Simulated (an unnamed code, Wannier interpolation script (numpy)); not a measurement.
## CdAg: Hall response under strain

How sensitive is the Hall response of CdAg to the lattice?

Calculated with the unnamed code; PBE, plane waves, spinors with spin–orbit coupling; Wannier interpolation.

Most raw output is cut from this account.

### 1. Starting point

Symmetry: R-3m, No. 166, trigonal system. The conventional cell has a = 3.021 Å, b = 3.021 Å, c = 14.350 Å, α = 90.00°, β = 90.00°, γ = 120.00°. Nearest to Cd lie 6 Ag at 2.96 Å and 6 Cd at 3.02 Å. Nearest to Ag lie 6 Cd at 2.96 Å and 6 Ag at 3.02 Å. Farther neighbours are not listed.

The cell is taken from the Materials Project. The cell comes from a database of computed structures and need not be a phase that has been made.

### 2. SCF on spinors, the unnamed code

Without spin–orbit coupling the spin Hall conductivity of a non-magnetic crystal vanishes, so the run uses two-component states. It also sets the energy scale for the windows of the Wannier step. A path through the zone is solved too, as a test for the model.

The input, input.yaml:

```yaml
crystal:
  lattice:
    - [1.5107047226, 0.8722057783, 4.7833891744]
    - [-1.5107047226, 0.8722057783, 4.7833891744]
    - [0.0, -1.7444115566, 4.7833891744]
  atoms:
    - { symbol: Cd, position: [0.5, 0.5, 0.5] }
    - { symbol: Ag, position: [0.0, 0.0, 0.0] }
kpoints:
  mp_grid: { grid: [8, 8, 8] }
  band_path:
    path:
      - [0.0, 0.0, 0.0]
      - [0.5, 0.5, 0.5]
      - [0.811167951, 0.188832049, 0.5]
      - [0.5, -0.188832049, 0.188832049]
      - [0.5, 0.0, 0.0]
      - [0.0, 0.0, 0.0]
    npoints: 15
scf:
  occupations: { method: fermi_dirac, width: 0.05 }
  n_extra_bands: 15
  max_iter: 120
hamiltonian:
  xc: pbe
magnetization:
  noncollinear: true
  spin_orbit: true
output:
  write_bands: true
  eigenvalues: true
checkpoint:
  write: ck
```

Started as:

```sh
$ dft run input.yaml --threads 4 --pin off --max-ram 9216MiB --backend cpu --events-out ev --progress --plain --runs-dir out
```

Run time: 12 s. Hardware: 4 threads of Intel Xeon Platinum 8488C (Sapphire Rapids), shared host; peak memory 0.63 GiB; 40 s of CPU time.

This step gave:

* Fermi energy: 16.35 eV

The run, held to time reversal, converged; its Fermi energy lies at 16.35 eV on this program's zero.

### 3. The Wannier set

Hall sums need up to millions of k-points, far too many to solve directly. Wannier functions carry the Hamiltonian from a coarse mesh to any point. States in the frozen window are kept exactly on the mesh, and the wide outer window gives the s and p orbitals states to project on.

Trial orbitals: Cd 5s, Cd 5p, Cd 4d, Ag 5s, Ag 5p and Ag 4d (36 spinor functions). The windows are counted from the Fermi energy of the run before: outer to 35.0 eV above it, frozen to 3.0 eV.

input.yaml, the sections that differ from step 2:

```yaml
kpoints:
  mp_grid: { grid: [8, 8, 8] }
checkpoint:
  read: ck
output:
  wannier:
    kmesh: [5, 5, 5]
    projections:
      - { species: Cd, l: s, shell: 5 }
      - { species: Cd, l: p, shell: 5 }
      - { species: Cd, l: d, shell: 4 }
      - { species: Ag, l: s, shell: 5 }
      - { species: Ag, l: p, shell: 5 }
      - { species: Ag, l: d, shell: 4 }
    seedname: w
    disentanglement: { window: [6.24, 51.41], frozen_window: [6.24, 19.35] }
# crystal, scf, hamiltonian, magnetization: as in step 2
```

Elapsed: 25 s, on 4 threads; peak memory 1.1 GiB.

The run wrote the overlaps, projections and energies for the next step.

### 4. Interpolation on dense meshes

The spin Berry curvature peaks sharply where spin–orbit coupling splits states near the Fermi energy, so the sum is repeated on finer meshes, and a temperature smooths the occupation step.

A script picks the subspace from the projections, lowers the spread by a short descent, and takes spin and orbital operators from the orthonormalised projections. Pairs of states closer than 0.02 eV are damped in the spin and orbital sums (the key broadening serves the optics alone). Meshes are rounded to multiples of the Wannier mesh, and the results are averaged over the point group, which imposes its zeros and equalities. The tops of the windows are set anew from the energies on the Wannier mesh. The key l_leaves_out drops the listed p shells from the orbital operator. 

The input, berry.in:

```
seed = w
model = projections
fermi_energy = 16.35487
temperature = 300
threads = 4
electrons = 23
meshes = 20 20 20  40 40 40  60 60 60
reduce_mesh = true
outer_window = 6.24 49.92
frozen_window = 6.24 19.35
subspace_iterations = 15
spread_steps = 150
start = atomic
l_leaves_out = 2 5  # p shells of the metals
broadening = 0.1
bands_file = bands.tsv
path = 0 0 0  0.5 0.5 0.5  0.81116795 0.18883205 0.5  0.5 -0.18883205 0.18883205  0.5 0 -0  0 0 0
check_window = 1.5
```

Started as:

```sh
$ python berry.py berry.in
```

The job ended after 79 s (4 threads; peak memory 0.63 GiB; 3.8 min of CPU time).

The model misses the run's bands near the Fermi energy by more than 50 meV r.m.s. or 400 meV, so its sums are not taken as properties.

Read from the output:

* least singular value of the projections: 0.1110
* miss along the path near the Fermi energy, r.m.s.: 0.08902 eV
* miss along the path near the Fermi energy, largest: 0.1725 eV

### 5. The state with spin–orbit coupling, the unnamed code

The cell is changed (volume strain -0.060, counted from the unstrained cell), and the chain is run anew.

The cell differs from the one that the last finished run ended in (a 5.092 → 4.988 Å, b 5.092 → 4.988 Å, c 5.092 → 4.988 Å).

input.yaml, the sections that differ from step 3:

```yaml
crystal:
  lattice:
    - [1.47986536, 0.85440066, 4.68574159]
    - [-1.47986536, 0.85440066, 4.68574159]
    - [0.0, -1.70880133, 4.68574159]
  atoms:
    - { symbol: Cd, position: [0.5, 0.5, 0.5] }
    - { symbol: Ag, position: [0.0, 0.0, 0.0] }
kpoints:
  mp_grid: { grid: [8, 8, 8] }
  band_path:
    path:
      - [0.0, 0.0, 0.0]
      - [0.5, 0.5, 0.5]
      - [0.8111679511, 0.1888320489, 0.5]
      - [0.5000000001, -0.188832049, 0.188832049]
      - [0.4999999997, -4.0e-10, -2.0e-10]
      - [0.0, 0.0, 0.0]
    npoints: 15
output:
  write_bands: true
  eigenvalues: true
checkpoint:
  write: ck
# scf, hamiltonian, magnetization: as in step 3
```

Started as:

```sh
$ dft run input.yaml --threads 4 --pin off --max-ram 9216MiB --backend cpu --events-out ev --progress --plain --runs-dir out
```

Wall time 8.9 s (4 threads); peak memory 0.63 GiB.

Numbers from this step:

```
Fermi energy : 17.71 eV
```

The run, held to time reversal, converged; its Fermi energy lies at 17.71 eV on this program's zero.

### 6. Overlaps and projections

The Wannier step is made anew for this run.

Trial orbitals: Cd 5s, Cd 5p, Cd 4d, Ag 5s, Ag 5p and Ag 4d (36 spinor functions). The windows are counted from the Fermi energy of the run before: outer to 36.5 eV above it, frozen to 3.0 eV.

input.yaml, the sections that differ from step 5:

```yaml
kpoints:
  mp_grid: { grid: [8, 8, 8] }
checkpoint:
  read: ck
output:
  wannier:
    kmesh: [5, 5, 5]
    projections:
      - { species: Cd, l: s, shell: 5 }
      - { species: Cd, l: p, shell: 5 }
      - { species: Cd, l: d, shell: 4 }
      - { species: Ag, l: s, shell: 5 }
      - { species: Ag, l: p, shell: 5 }
      - { species: Ag, l: d, shell: 4 }
    seedname: w
    disentanglement: { window: [7.31, 54.23], frozen_window: [7.31, 20.71] }
# crystal, scf, hamiltonian, magnetization: as in step 5
```

The job ended after 25 s (4 threads; peak memory 1 GiB; 74 s of CPU time).

The run wrote the overlaps, projections and energies for the next step.

### 7. Sums over the zone

The script again builds its own model from the overlaps and sums it.

The input, berry.in:

```
seed = w
model = projections
fermi_energy = 17.70548
temperature = 300
threads = 4
electrons = 23
meshes = 20 20 20  40 40 40  60 60 60
reduce_mesh = true
outer_window = 7.31 54.06
frozen_window = 7.31 20.71
subspace_iterations = 15
spread_steps = 150
start = atomic
broadening = 0.1
bands_file = bands.tsv
path = 0 0 0  0.5 0.5 0.5  0.81116795 0.18883205 0.5  0.5 -0.18883205 0.18883205  0.5 -4e-10 -2e-10  0 0 0
check_window = 1.5
```

Started as:

```sh
$ python berry.py berry.in
```

Elapsed: 79 s, on 4 threads; peak memory 0.68 GiB.

The model misses the run's bands near the Fermi energy by more than 50 meV r.m.s. or 400 meV, so its sums are not taken as properties.

Numbers from this step:

* least singular value of the projections: 0.1016
* miss along the path near the Fermi energy, r.m.s.: 0.09592 eV
* miss along the path near the Fermi energy, largest: 0.1979 eV

### 8. Self-consistent run, the unnamed code

The cell is changed (axial strain -0.040, counted from the unstrained cell), and the chain is run anew.

The cell differs from the one that the last finished run ended in (a 4.988 → 4.925 Å, b 4.988 → 4.925 Å, c 4.988 → 4.925 Å, α 34.5 → 36.5°, β 34.5 → 36.5°, γ 34.5 → 36.5°).

input.yaml, the sections that differ from step 6:

```yaml
crystal:
  lattice:
    - [1.54185655, 0.89019129, 4.59205361]
    - [-1.54185655, 0.89019129, 4.59205361]
    - [0.0, -1.78038259, 4.59205361]
  atoms:
    - { symbol: Cd, position: [0.5, 0.5, 0.5] }
    - { symbol: Ag, position: [0.0, 0.0, 0.0] }
kpoints:
  mp_grid: { grid: [8, 8, 8] }
  band_path:
    path:
      - [0.0, 0.0, 0.0]
      - [0.5, 0.5, 0.5]
      - [0.8082802303, 0.1917197697, 0.5]
      - [0.5000000002, -0.1917197699, 0.1917197699]
      - [0.4999999997, -5.0e-10, -2.0e-10]
      - [0.0, 0.0, 0.0]
    npoints: 15
output:
  write_bands: true
  eigenvalues: true
checkpoint:
  write: ck
# scf, hamiltonian, magnetization: as in step 6
```

Started as:

```sh
$ dft run input.yaml --threads 4 --pin off --max-ram 9216MiB --backend cpu --events-out ev --progress --plain --runs-dir out
```

It took 9.1 s on 4 threads; peak memory 0.63 GiB; 34 s of CPU time.

This step gave:

```yaml
fermi_energy: 16.32 eV
```

The run, held to time reversal, converged; its Fermi energy lies at 16.32 eV on this program's zero.

### 9. The Wannier set

Trial orbitals: Cd 5s, Cd 5p, Cd 4d, Ag 5s, Ag 5p and Ag 4d (36 spinor functions). The windows are counted from the Fermi energy of the run before: outer to 35.0 eV above it, frozen to 3.0 eV.

input.yaml, the sections that differ from step 8:

```yaml
kpoints:
  mp_grid: { grid: [8, 8, 8] }
checkpoint:
  read: ck
output:
  wannier:
    kmesh: [5, 5, 5]
    projections:
      - { species: Cd, l: s, shell: 5 }
      - { species: Cd, l: p, shell: 5 }
      - { species: Cd, l: d, shell: 4 }
      - { species: Ag, l: s, shell: 5 }
      - { species: Ag, l: p, shell: 5 }
      - { species: Ag, l: d, shell: 4 }
    seedname: w
    disentanglement:
      window: [6.35, 51.37]
      frozen_window: [6.35, 19.32]
      conv_tol: 1.0e-07
      mix: 0.5
    minimise: true
    conv_tol: 1.0e-05
    max_iter: 1500
    write_tb: true
# crystal, scf, hamiltonian, magnetization: as in step 8
```

The job ended after 34 s (4 threads; peak memory 1.1 GiB; 1.7 min of CPU time).

Numbers from this step:

* gauge-invariant spread: 26.00 Å²
* total spread: 33.11 Å²
* line searches of the spread: 65
* subspace iterations: 173
* mean miss of frozen states between mesh points: 0.01273 eV

### 10. Berry-phase sums

The input, berry.in:

```
seed = w
model = projections
fermi_energy = 16.32040
temperature = 300
threads = 4
electrons = 23
meshes = 20 20 20  40 40 40  60 60 60
reduce_mesh = true
outer_window = 6.35 50.29
frozen_window = 6.35 19.32
subspace_iterations = 15
spread_steps = 150
start = atomic
l_leaves_out = 2 5  # p shells of the metals
broadening = 0.05
bands_file = bands.tsv
path = 0 0 0  0.5 0.5 0.5  0.80828023 0.19171977 0.5  0.5 -0.19171977 0.19171977  0.5 -5e-10 -2e-10  0 0 0
check_window = 1.5
```

Started as:

```sh
$ python berry.py berry.in
```

Run time: 75 s. Hardware: 4 threads; peak memory 0.63 GiB; 3.6 min of CPU time.

The model misses the run's bands near the Fermi energy by more than 50 meV r.m.s. or 400 meV, so its sums are not taken as properties.

Numbers from this step:

- least singular value of the projections: 0.09929
- miss along the path near the Fermi energy, r.m.s.: 0.09995 eV
- miss along the path near the Fermi energy, largest: 0.2089 eV

### 11. Summary of results

```
comparison : none obtained
```

What this shows: Fewer than two runs gave values that stand (unstrained: the model missed its limits, volume strain -0.060: the model missed its limits and axial strain -0.040: the model missed its limits), so the series gives no comparison.

[Logs and program files are shortened in this print: banners, set-up blocks, solver, clock and traceback lines can be left out without a mark of their own.]

[Logs are printed without paths, hosts, clocks, repeated set-up lines and the standing remarks that a program may print on its own settings, such as how far it seeks lower states.]

[Hosts, paths, dates, database ids (printed as entryN), source tags and the programs' standing remarks are cut or masked in the printed files.]

[Where a cell is said to come from a database of computed structures, the database is the Materials Project.]

[Lattice constants of own cells that a recipe calls measured were typed without a cited source.]
